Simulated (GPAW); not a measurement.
Computed results, one entry a study.

```cif
data_tis2
_symmetry_space_group_name_H-M 'P-3m1'
_symmetry_Int_Tables_number 164
_cell_length_a 3.4120
_cell_length_b 3.4120
_cell_length_c 5.6950
_cell_angle_alpha 90.000
_cell_angle_beta 90.000
_cell_angle_gamma 120.000
_cell_volume 57.42
loop_
_atom_site_label
_atom_site_type_symbol
_atom_site_symmetry_multiplicity
_atom_site_Wyckoff_symbol
_atom_site_fract_x
_atom_site_fract_y
_atom_site_fract_z
_atom_site_occupancy
Ti1 Ti 1 a 0.00000 0.00000 0.00000 1
S1 S 2 d 0.66667 0.33333 0.75000 1
_calc_subject 'Energy-loss spectra of TiS2 at finite momentum'
_calc_method 'DFT, LDA, plane-wave PAW (GPAW data sets), scalar-relativistic, RPA, finite momentum transfer (and 3 further levels or steps)'
_calc_program 'GPAW 26.7.0'
_calc_settings_of_one_run 'response mesh 18×18×12, line width 0.1 eV, local field cutoff 50 eV, cutoff 500 eV, momentum 0.092 Å⁻¹, RPA kernel'
_calc_cost '4 runs, 17 min in all on 1 thread of Arm Neoverse V1, shared host (the runs of this entry)'
_calc_notes 'The database entry behind the starting cell is an old determination (1949).'
_calc_centre_of_weight_of_the_strongest_loss_peak_in_the_window '22.0 eV'
_calc_centre_of_weight_of_the_strongest_loss_peak_in_the_window '21.8 eV'
```

[Machine, clock and banner lines and Python warnings are left out of the logs.]

[Logs are printed without paths, hosts, clocks, repeated set-up lines and the standing remarks that a program may print on its own settings, such as how far it seeks lower states.]

[Hosts, paths, dates, database ids (printed as entryN), source tags and the programs' standing remarks are cut or masked in the printed files.]
